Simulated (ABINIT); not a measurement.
# Be2C (Fm-3m): G0W0 in ABINIT against the k mesh, part 2 of 2

Aim: move the k mesh of a G0W0 run on Be2C (Fm-3m) over a wide range.

ABINIT 10.8.3; PBE and many-body steps on it, plane waves. Known limits of the many-body steps: not at the basis limit; coarse k mesh.

So far. Step 5 (Empty states on the mesh, 8×8×8 mesh, 25 bands): On this mesh the gap is 1.174 eV. Step 6 (Screening, 2×2×2 mesh, 21 bands, screening to 130.6 eV): Local fields lower ε∞ by 12 %. On a Γ-centred mesh this coarse the value itself is usually too large, while a short band sum pulls it down.

The database entry behind the starting cell differs from later determinations by our own check (0.1 to 0.3 % short, probably kX units), so it need not match the best structure at ambient conditions.

## Step 8: Screening, 4×4×4 mesh, 21 bands, screening to 130.6 eV

This step: RPA screening on PBE, plane waves, norm-conserving pseudopotentials.

run.abi reads:

```
acell 3*1.0 Angstrom
rprim 
  -0.000000000000 2.165000000000 2.165000000000
  2.165000000000 0.000000000000 2.165000000000
  2.165000000000 2.165000000000 -0.000000000000
ntypat 2
znucl 4 6
natom 3
typat 1 1 2
xred 
  0.250000000000 0.250000000000 0.250000000000
  0.750000000000 0.750000000000 0.750000000000
  0.000000000000 0.000000000000 0.000000000000
pp_dirpath "pseudos"
pseudos "Be.upf, C.upf"
ecut 38
ngkpt 4 4 4
nshiftk 1
shiftk 0 0 0
kptopt 1
chksymbreak 0
istwfk *1
occopt 1
irdwfk 1
optdriver 3
nband 21
ecuteps 4.8
inclvkb 2
awtr 1
symchi 1
indata_prefix "in"
outdata_prefix "out"
tmpdata_prefix "tmp"
```

Command:

```sh
$ OMP_NUM_THREADS=1 mpirun -n 4 abinit run.abi > log
```

Numbers of over 12 decimals in the logs are rounded to 6 here.

Log:

```text
.Version 10.8.3 of ABINIT. v10.8.2 released Aug 2026.

 Symmetries : space group Fm -3 m (#225); Bravais cF (face-center cubic)
[... echo of the input left out ...]
== DATASET  1 ==================================================================
-   mpi_nproc: 4, omp_nthreads: 1 (-1 if OMP is not activated)

--- !DatasetInfo
iteration_state: {dtset: 1, }
dimensions: {natom: 3, nkpt: 8, mband: 21, nsppol: 1, nspinor: 1, nspden: 1, mpw: 1540, }
cutoff_energies: {ecut:  38.0, pawecutdg:  -1.0, }
electrons: {nelect:   1.20000000E+01, charge:   0.00000000E+00, occopt:   1.00000000E+00, tsmear:   1.00000000E-02, }

 SCREENING: Calculation of the susceptibility and dielectric matrices

 Based on a program developped by R.W. Godby, V. Olevano, G. Onida, and L. Reining.
 Incorporated in ABINIT by V. Olevano, G.-M. Rignanese, and M. Torrent.
.Using double precision arithmetic ; gwpc =  8

[... cell and pseudopotentials left out ...]
--------------------------------------------------------------------------------

 ==== K-mesh for the wavefunctions ====
 Number of points in the irreducible wedge :     8
[... list of points left out ...]
 Together with 48 symmetry operations and time-reversal symmetry
 yields    64 points in the full Brillouin Zone.

 ==== Q-mesh for the screening function ====
 Number of points in the irreducible wedge :     8
[... list of points left out ...]
 Together with 48 symmetry operations and time-reversal symmetry
 yields    64 points in the full Brillouin Zone.

 setmesh: FFT mesh size selected  =    24x   24x   24
          total number of points  =        13824

 vcoul_init : cutoff-mode = AUXILIARY_FUNCTION
 q-points for optical limit:   1
     1)      0.000010    0.000020    0.000030

- screening: taking advantage of time-reversal symmetry
- Maximum band index for partially occupied states nbvw = 6
- Remaining bands to be divided among processors   nbcw = 15
- Number of bands treated by each node ~3

 Number of electrons calculated from density =   12.0000; Expected =   12.0000
 average of density, n =  0.087616
 r_s =    1.3967
 omega_plasma =   28.5526 [eV]

 calculating chi0 at frequencies [eV] :
  1    0.000000E+00    0.000000E+00
  2    0.000000E+00    2.855263E+01

--------------------------------------------------------------------------------
  q-point number  1        q = ( 0.000000, 0.000000, 0.000000) [r.l.u.]
--------------------------------------------------------------------------------
[... chi0 elements left out ...]
 For q-point:  0.000010 0.000020 0.000030
  dielectric constant =   8.2358
  dielectric constant without local fields =   9.0061

  Average fulfillment of the sum rule on Im[epsilon] for q-point    1 :     33.25  [%]
[... wings left out ...]
  q-point number  2        q = ( 0.250000, 0.000000, 0.000000) [r.l.u.]
--------------------------------------------------------------------------------
[... chi0 elements left out ...]
  Average fulfillment of the sum rule on Im[epsilon] for q-point    2 :     61.78  [%]

 [... 6 further q-points ...]
```

It took 2.3 s on 4 MPI ranks of Arm Neoverse V2, shared host; peak memory 0.09 GiB; 9 s of CPU time.

Numbers from this step:

* ε∞ with local fields, on this mesh, along the program's q direction: 8.236
* the same without local fields: 9.006
* plasma frequency: 28.55 eV
* plane waves in the screening matrix: 65

## Step 9: 4×4×4

The self-energy is evaluated for the states that the input lists, and the levels follow from it, in one-shot runs by the linearised quasiparticle equation.

This step: G0W0 on PBE, plane waves, norm-conserving pseudopotentials.

run.abi, as its differences from that of step 8:

```diff
@@ -24,8 +24,17 @@
 irdwfk 1
-optdriver 3
+optdriver 4
 nband 21
+gwcalctyp 0
+ecutsigx 38
+symsigma 1
+nkptgw 2
+kptgw 
+  0.0000000000 0.0000000000 0.0000000000
+  0.5000000000 0.5000000000 0.0000000000
+bdgw 
+  4 9
+  5 8
 ecuteps 4.8
-inclvkb 2
-awtr 1
-symchi 1
+irdscr 1
+ppmodel 1
 indata_prefix "in"
```

Log:

```text
.Version 10.8.3 of ABINIT. v10.8.2 released Aug 2026.

 Symmetries : space group Fm -3 m (#225); Bravais cF (face-center cubic)
[... echo of the input left out ...]
== DATASET  1 ==================================================================
-   mpi_nproc: 4, omp_nthreads: 1 (-1 if OMP is not activated)

--- !DatasetInfo
iteration_state: {dtset: 1, }
dimensions: {natom: 3, nkpt: 8, mband: 21, nsppol: 1, nspinor: 1, nspden: 1, mpw: 1540, }
cutoff_energies: {ecut:  38.0, pawecutdg:  -1.0, }
electrons: {nelect:   1.20000000E+01, charge:   0.00000000E+00, occopt:   1.00000000E+00, tsmear:   1.00000000E-02, }

 SIGMA: Calculation of the GW corrections

 Based on a program developped by R.W. Godby, V. Olevano, G. Onida, and L. Reining.
 Incorporated in ABINIT by V. Olevano, G.-M. Rignanese, and M. Torrent.
.Using double precision arithmetic ; gwpc =  8

[... cell and pseudopotentials left out ...]
--------------------------------------------------------------------------------

 ==== K-mesh for the wavefunctions ====
 Number of points in the irreducible wedge :     8
[... list of points left out ...]
 Together with 48 symmetry operations and time-reversal symmetry
 yields    64 points in the full Brillouin Zone.

 ==== Q-mesh for screening function ====
 Number of points in the irreducible wedge :     8
[... list of points left out ...]
 Together with 48 symmetry operations and time-reversal symmetry
 yields    64 points in the full Brillouin Zone.

 vcoul_init : cutoff-mode = AUXILIARY_FUNCTION
 q-points for optical limit:   1
     1)      0.000010    0.000020    0.000030
 setmesh: FFT mesh size selected  =    36x   36x   36
          total number of points  =        46656

 Number of electrons calculated from density =   12.0000; Expected =   12.0000
[...]
number of omega for Sigma on real axis              0
 max omega for Sigma on real axis  [eV]           0.00
 zcut for avoiding poles [eV]                     0.10

 EPSILON^-1 parameters (SCR file):
 dimension of the eps^-1 matrix on file             65
 dimension of the eps^-1 matrix used                65
 number of plane-waves for wavefunctions          1471
 number of bands                                    21
 number of q-points in IBZ                           8
 number of frequencies                               2
 number of real frequencies                          1
 number of imag frequencies                          1

 matrix elements of self-energy operator (all in [eV])

 Perturbative Calculation

--- !SelfEnergy_ee
iteration_state: {dtset: 1, }
kpoint     : [   0.000,    0.000,    0.000, ]
spin       : 1
KS_gap     :    4.172
QP_gap     :    5.142
Delta_QP_KS:    0.970
data: !SigmaeeData |
     Band     E0 <VxcDFT>   SigX SigC(E0)      Z dSigC/dE  Sig(E)    E-E0       E
        4   8.015 -15.028 -17.183   2.559   0.808  -0.237 -14.701   0.327   8.342
        5   8.015 -15.028 -17.183   2.559   0.808  -0.237 -14.701   0.327   8.342
        6   8.015 -15.028 -17.183   2.559   0.808  -0.237 -14.701   0.327   8.342
[...]
--- !SelfEnergy_ee
iteration_state: {dtset: 1, }
kpoint     : [   0.500,    0.500,    0.000, ]
spin       : 1
KS_gap     :    5.895
QP_gap     :    6.852
Delta_QP_KS:    0.957
data: !SigmaeeData |
     Band     E0 <VxcDFT>   SigX SigC(E0)      Z dSigC/dE  Sig(E)    E-E0       E
[...]
7   9.189 -11.110  -6.719  -3.476   0.830  -0.205 -10.351   0.759   9.948
        8  13.803 -12.523  -6.887  -4.137   0.824  -0.214 -11.288   1.235  15.037

== END DATASET(S) ==============================================================
================================================================================

 -outvars: echo values of variables after computation  --------
           etotal      0.0000000000E+00
            nband          21
             nkpt           8
          spgroup         225
 [... the other variables as echoed above ...]

 Calculation completed.
```

Wall time 1.9 s (4 MPI ranks); peak memory 0.12 GiB; 7.2 s of CPU time.

This step gave:

| Quantity | Value |
| --- | --- |
| G0W0 gap on the points computed | 1.606 eV |
| starting gap on the mesh | 1.174 eV |
| k of the valence top | 0, 0, 0 |
| k of the conduction bottom | 0.5, 0.5, 0 |
| Z at the valence top | 0.808 |
| Z at the conduction bottom | 0.83 |
| least direct G0W0 gap on the computed points | 5.142 eV |

The gap on the mesh goes from 1.17 eV to 1.61 eV, a correction of +0.43 eV.

## Step 10: Screening, 6×6×6 mesh, 21 bands, screening to 130.6 eV

This step: RPA screening on PBE, plane waves, norm-conserving pseudopotentials.

run.abi, as its differences from that of step 9:

```diff
@@ -16,3 +16,3 @@
 ecut 38
-ngkpt 4 4 4
+ngkpt 6 6 6
 nshiftk 1
@@ -24,17 +24,8 @@
 irdwfk 1
-optdriver 4
+optdriver 3
 nband 21
-gwcalctyp 0
-ecutsigx 38
-symsigma 1
-nkptgw 2
-kptgw 
-  0.0000000000 0.0000000000 0.0000000000
-  0.5000000000 0.5000000000 0.0000000000
-bdgw 
-  4 9
-  5 8
 ecuteps 4.8
-irdscr 1
-ppmodel 1
+inclvkb 2
+awtr 1
+symchi 1
 indata_prefix "in"
```

Log:

```text
.Version 10.8.3 of ABINIT. v10.8.2 released Aug 2026.

 Symmetries : space group Fm -3 m (#225); Bravais cF (face-center cubic)
[... echo of the input left out ...]
== DATASET  1 ==================================================================
-   mpi_nproc: 4, omp_nthreads: 1 (-1 if OMP is not activated)

--- !DatasetInfo
iteration_state: {dtset: 1, }
dimensions: {natom: 3, nkpt: 16, mband: 21, nsppol: 1, nspinor: 1, nspden: 1, mpw: 1544, }
cutoff_energies: {ecut:  38.0, pawecutdg:  -1.0, }
[...]
--------------------------------------------------------------------------------
[... chi0 elements left out ...]
 For q-point:  0.000010 0.000020 0.000030
  dielectric constant =   6.8671
  dielectric constant without local fields =   7.5225

  Average fulfillment of the sum rule on Im[epsilon] for q-point    1 :     33.27  [%]
[... wings left out ...]
  q-point number  2        q = ( 0.166667, 0.000000, 0.000000) [r.l.u.]
--------------------------------------------------------------------------------
[... chi0 elements left out ...]
  Average fulfillment of the sum rule on Im[epsilon] for q-point    2 :     67.10  [%]

 [... 14 further q-points ...]
```

Run time: 7.4 s. Hardware: 4 MPI ranks; peak memory 0.46 GiB.

Numbers from this step:

```yaml
eps_infinity_with_local_fields_on_this_mesh_along_the_program_s_q_direction: 6.867
the_same_without_local_fields: 7.522
plasma_frequency: 28.55 eV
plane_waves_in_the_screening_matrix: 65
```

## Step 11: 6×6×6

This step: G0W0 on PBE, plane waves, norm-conserving pseudopotentials.

run.abi, as its differences from that of step 10:

```diff
@@ -24,8 +24,17 @@
 irdwfk 1
-optdriver 3
+optdriver 4
 nband 21
+gwcalctyp 0
+ecutsigx 38
+symsigma 1
+nkptgw 2
+kptgw 
+  0.0000000000 0.0000000000 0.0000000000
+  0.5000000000 0.5000000000 0.0000000000
+bdgw 
+  4 9
+  5 8
 ecuteps 4.8
-inclvkb 2
-awtr 1
-symchi 1
+irdscr 1
+ppmodel 1
 indata_prefix "in"
```

Log:

```text
.Version 10.8.3 of ABINIT. v10.8.2 released Aug 2026.

 Symmetries : space group Fm -3 m (#225); Bravais cF (face-center cubic)
[... echo of the input left out ...]
== DATASET  1 ==================================================================
-   mpi_nproc: 4, omp_nthreads: 1 (-1 if OMP is not activated)

--- !DatasetInfo
iteration_state: {dtset: 1, }
dimensions: {natom: 3, nkpt: 16, mband: 21, nsppol: 1, nspinor: 1, nspden: 1, mpw: 1544, }
cutoff_energies: {ecut:  38.0, pawecutdg:  -1.0, }
[...]
Band     E0 <VxcDFT>   SigX SigC(E0)      Z dSigC/dE  Sig(E)    E-E0       E
[...]
7   9.189 -11.125  -6.892  -3.333   0.831  -0.204 -10.377   0.748   9.937
        8  13.803 -12.532  -6.977  -4.073   0.824  -0.214 -11.311   1.222  15.024

== END DATASET(S) ==============================================================
================================================================================

 -outvars: echo values of variables after computation  --------
           etotal      0.0000000000E+00
            nband          21
             nkpt          16
          spgroup         225
 [... the other variables as echoed above ...]

 Calculation completed.
```

Wall time 2.3 s (4 MPI ranks); peak memory 0.16 GiB; 8.9 s of CPU time.

Numbers from this step:

- G0W0 gap on the points computed: 1.648 eV
- starting gap on the mesh: 1.174 eV
- k of the valence top: 0, 0, 0
- k of the conduction bottom: 0.5, 0.5, 0
- least direct G0W0 gap on the computed points: 5.177 eV

Against the run before, the gap moves by +0.042 eV.

## Step 12: Screening, 8×8×8 mesh, 21 bands, screening to 130.6 eV

This step: RPA screening on PBE, plane waves, norm-conserving pseudopotentials.

run.abi, as its differences from that of step 11:

```diff
@@ -16,3 +16,3 @@
 ecut 38
-ngkpt 6 6 6
+ngkpt 8 8 8
 nshiftk 1
@@ -24,17 +24,8 @@
 irdwfk 1
-optdriver 4
+optdriver 3
 nband 21
-gwcalctyp 0
-ecutsigx 38
-symsigma 1
-nkptgw 2
-kptgw 
-  0.0000000000 0.0000000000 0.0000000000
-  0.5000000000 0.5000000000 0.0000000000
-bdgw 
-  4 9
-  5 8
 ecuteps 4.8
-irdscr 1
-ppmodel 1
+inclvkb 2
+awtr 1
+symchi 1
 indata_prefix "in"
```

Log:

```text
.Version 10.8.3 of ABINIT. v10.8.2 released Aug 2026.

 Symmetries : space group Fm -3 m (#225); Bravais cF (face-center cubic)
[... echo of the input left out ...]
== DATASET  1 ==================================================================
-   mpi_nproc: 4, omp_nthreads: 1 (-1 if OMP is not activated)

--- !DatasetInfo
iteration_state: {dtset: 1, }
dimensions: {natom: 3, nkpt: 29, mband: 21, nsppol: 1, nspinor: 1, nspden: 1, mpw: 1543, }
cutoff_energies: {ecut:  38.0, pawecutdg:  -1.0, }
[...]
--------------------------------------------------------------------------------
[... chi0 elements left out ...]
 For q-point:  0.000010 0.000020 0.000030
  dielectric constant =   6.6151
  dielectric constant without local fields =   7.2557

  Average fulfillment of the sum rule on Im[epsilon] for q-point    1 :     33.24  [%]
[... wings left out ...]
  q-point number  2        q = ( 0.125000, 0.000000, 0.000000) [r.l.u.]
--------------------------------------------------------------------------------
[... chi0 elements left out ...]
  Average fulfillment of the sum rule on Im[epsilon] for q-point    2 :     69.33  [%]

 [... 27 further q-points ...]
```

The job ended after 30 s (4 MPI ranks; peak memory 0.66 GiB; 2 min of CPU time).

Numbers from this step:

- ε∞ with local fields, on this mesh, along the program's q direction: 6.615
- the same without local fields: 7.256
- plasma frequency: 28.55 eV
- plane waves in the screening matrix: 65

## Step 13: 8×8×8

This step: G0W0 on PBE, plane waves, norm-conserving pseudopotentials.

run.abi, as its differences from that of step 12:

```diff
@@ -24,8 +24,17 @@
 irdwfk 1
-optdriver 3
+optdriver 4
 nband 21
+gwcalctyp 0
+ecutsigx 38
+symsigma 1
+nkptgw 2
+kptgw 
+  0.0000000000 0.0000000000 0.0000000000
+  0.5000000000 0.5000000000 0.0000000000
+bdgw 
+  4 9
+  5 8
 ecuteps 4.8
-inclvkb 2
-awtr 1
-symchi 1
+irdscr 1
+ppmodel 1
 indata_prefix "in"
```

Log:

```text
.Version 10.8.3 of ABINIT. v10.8.2 released Aug 2026.

 Symmetries : space group Fm -3 m (#225); Bravais cF (face-center cubic)
[... echo of the input left out ...]
== DATASET  1 ==================================================================
-   mpi_nproc: 4, omp_nthreads: 1 (-1 if OMP is not activated)

--- !DatasetInfo
iteration_state: {dtset: 1, }
dimensions: {natom: 3, nkpt: 29, mband: 21, nsppol: 1, nspinor: 1, nspden: 1, mpw: 1543, }
cutoff_energies: {ecut:  38.0, pawecutdg:  -1.0, }
[...]
Band     E0 <VxcDFT>   SigX SigC(E0)      Z dSigC/dE  Sig(E)    E-E0       E
[...]
7   9.189 -11.127  -6.937  -3.295   0.831  -0.203 -10.383   0.743   9.933
        8  13.803 -12.533  -6.995  -4.057   0.824  -0.213 -11.312   1.221  15.024

== END DATASET(S) ==============================================================
================================================================================

 -outvars: echo values of variables after computation  --------
           etotal      0.0000000000E+00
            nband          21
             nkpt          29
          spgroup         225
 [... the other variables as echoed above ...]

 Calculation completed.
```

Wall time 3.1 s (4 MPI ranks); peak memory 0.53 GiB.

This step gave:

* G0W0 gap on the points computed: 1.649 eV
* starting gap on the mesh: 1.174 eV
* k of the valence top: 0, 0, 0
* k of the conduction bottom: 0.5, 0.5, 0
* least direct G0W0 gap on the computed points: 5.178 eV

Against the run before, the gap moves by +0.001 eV.

## Step 14: Side by side

Times are wall times on 4 MPI ranks of Arm Neoverse V2, shared host, good to a factor of about two. A run's time includes the screening step that it read.

```csv
run,mesh,bands,screening cutoff (eV),DFT gap (eV),gap on the mesh (eV),direct (eV),ε∞ used,time
2×2×2,2×2×2,21,130.6,1.174,1.302,4.933,19.12,3.2 s
4×4×4,4×4×4,21,130.6,1.174,1.606,5.142,8.24,4.2 s
6×6×6,6×6×6,21,130.6,1.174,1.648,5.177,6.87,9.7 s
8×8×8,8×8×8,21,130.6,1.174,1.649,5.178,6.62,34 s
```

## Step 15: Summary of results

| Property | Result |
| --- | --- |
| 2×2×2 | 1.302 eV |
| 4×4×4 | 1.606 eV |
| 6×6×6 | 1.648 eV |
| 8×8×8 | 1.649 eV |
| known limits | not at the basis limit; coarse k mesh |

What this shows: The setting moved: k mesh. From 2×2×2 to 8×8×8 the gap moves by +0.35 eV, for 11 times the time. It holds to 0.03 eV from 6×6×6 on. Bands and screening cutoff are coupled, so a series along one setting does not show full convergence. Bands and cutoff are finite, so the gap is not at the basis limit. The miss can reach some tenths of an eV and take either sign; the mesh is an error of its own. In the G0W0 runs levels were corrected at 2 k points alone, so a gap called «on the mesh» is the least over those, and an edge elsewhere would be missed. The 2×2×2 mesh is coarse for this cell, which bears on the long-range parts of exchange and screening.

[Paths, hosts, dates, memory and timing lines, banners, echoed tables and standing remarks are left out of the program output.]

[Logs are printed without paths, hosts, clocks, repeated set-up lines and the standing remarks that a program may print on its own settings, such as how far it seeks lower states.]

[Runs of the session that timed out or met a known fault of the program may be left out.]

[Hosts, paths, dates, database ids (printed as entryN), source tags and the programs' standing remarks are cut or masked in the printed files.]

[G0W0 gaps are taken among the corrected bands and points alone; a level outside them can change the order at an edge.]

[Where the unnamed code stands beside ABINIT at settings called matched, ABINIT's density can come from a denser mesh and the files from another edition; pairs whose starting gaps differed by over 0.03 eV were left out, so agreement reads better than it is.]
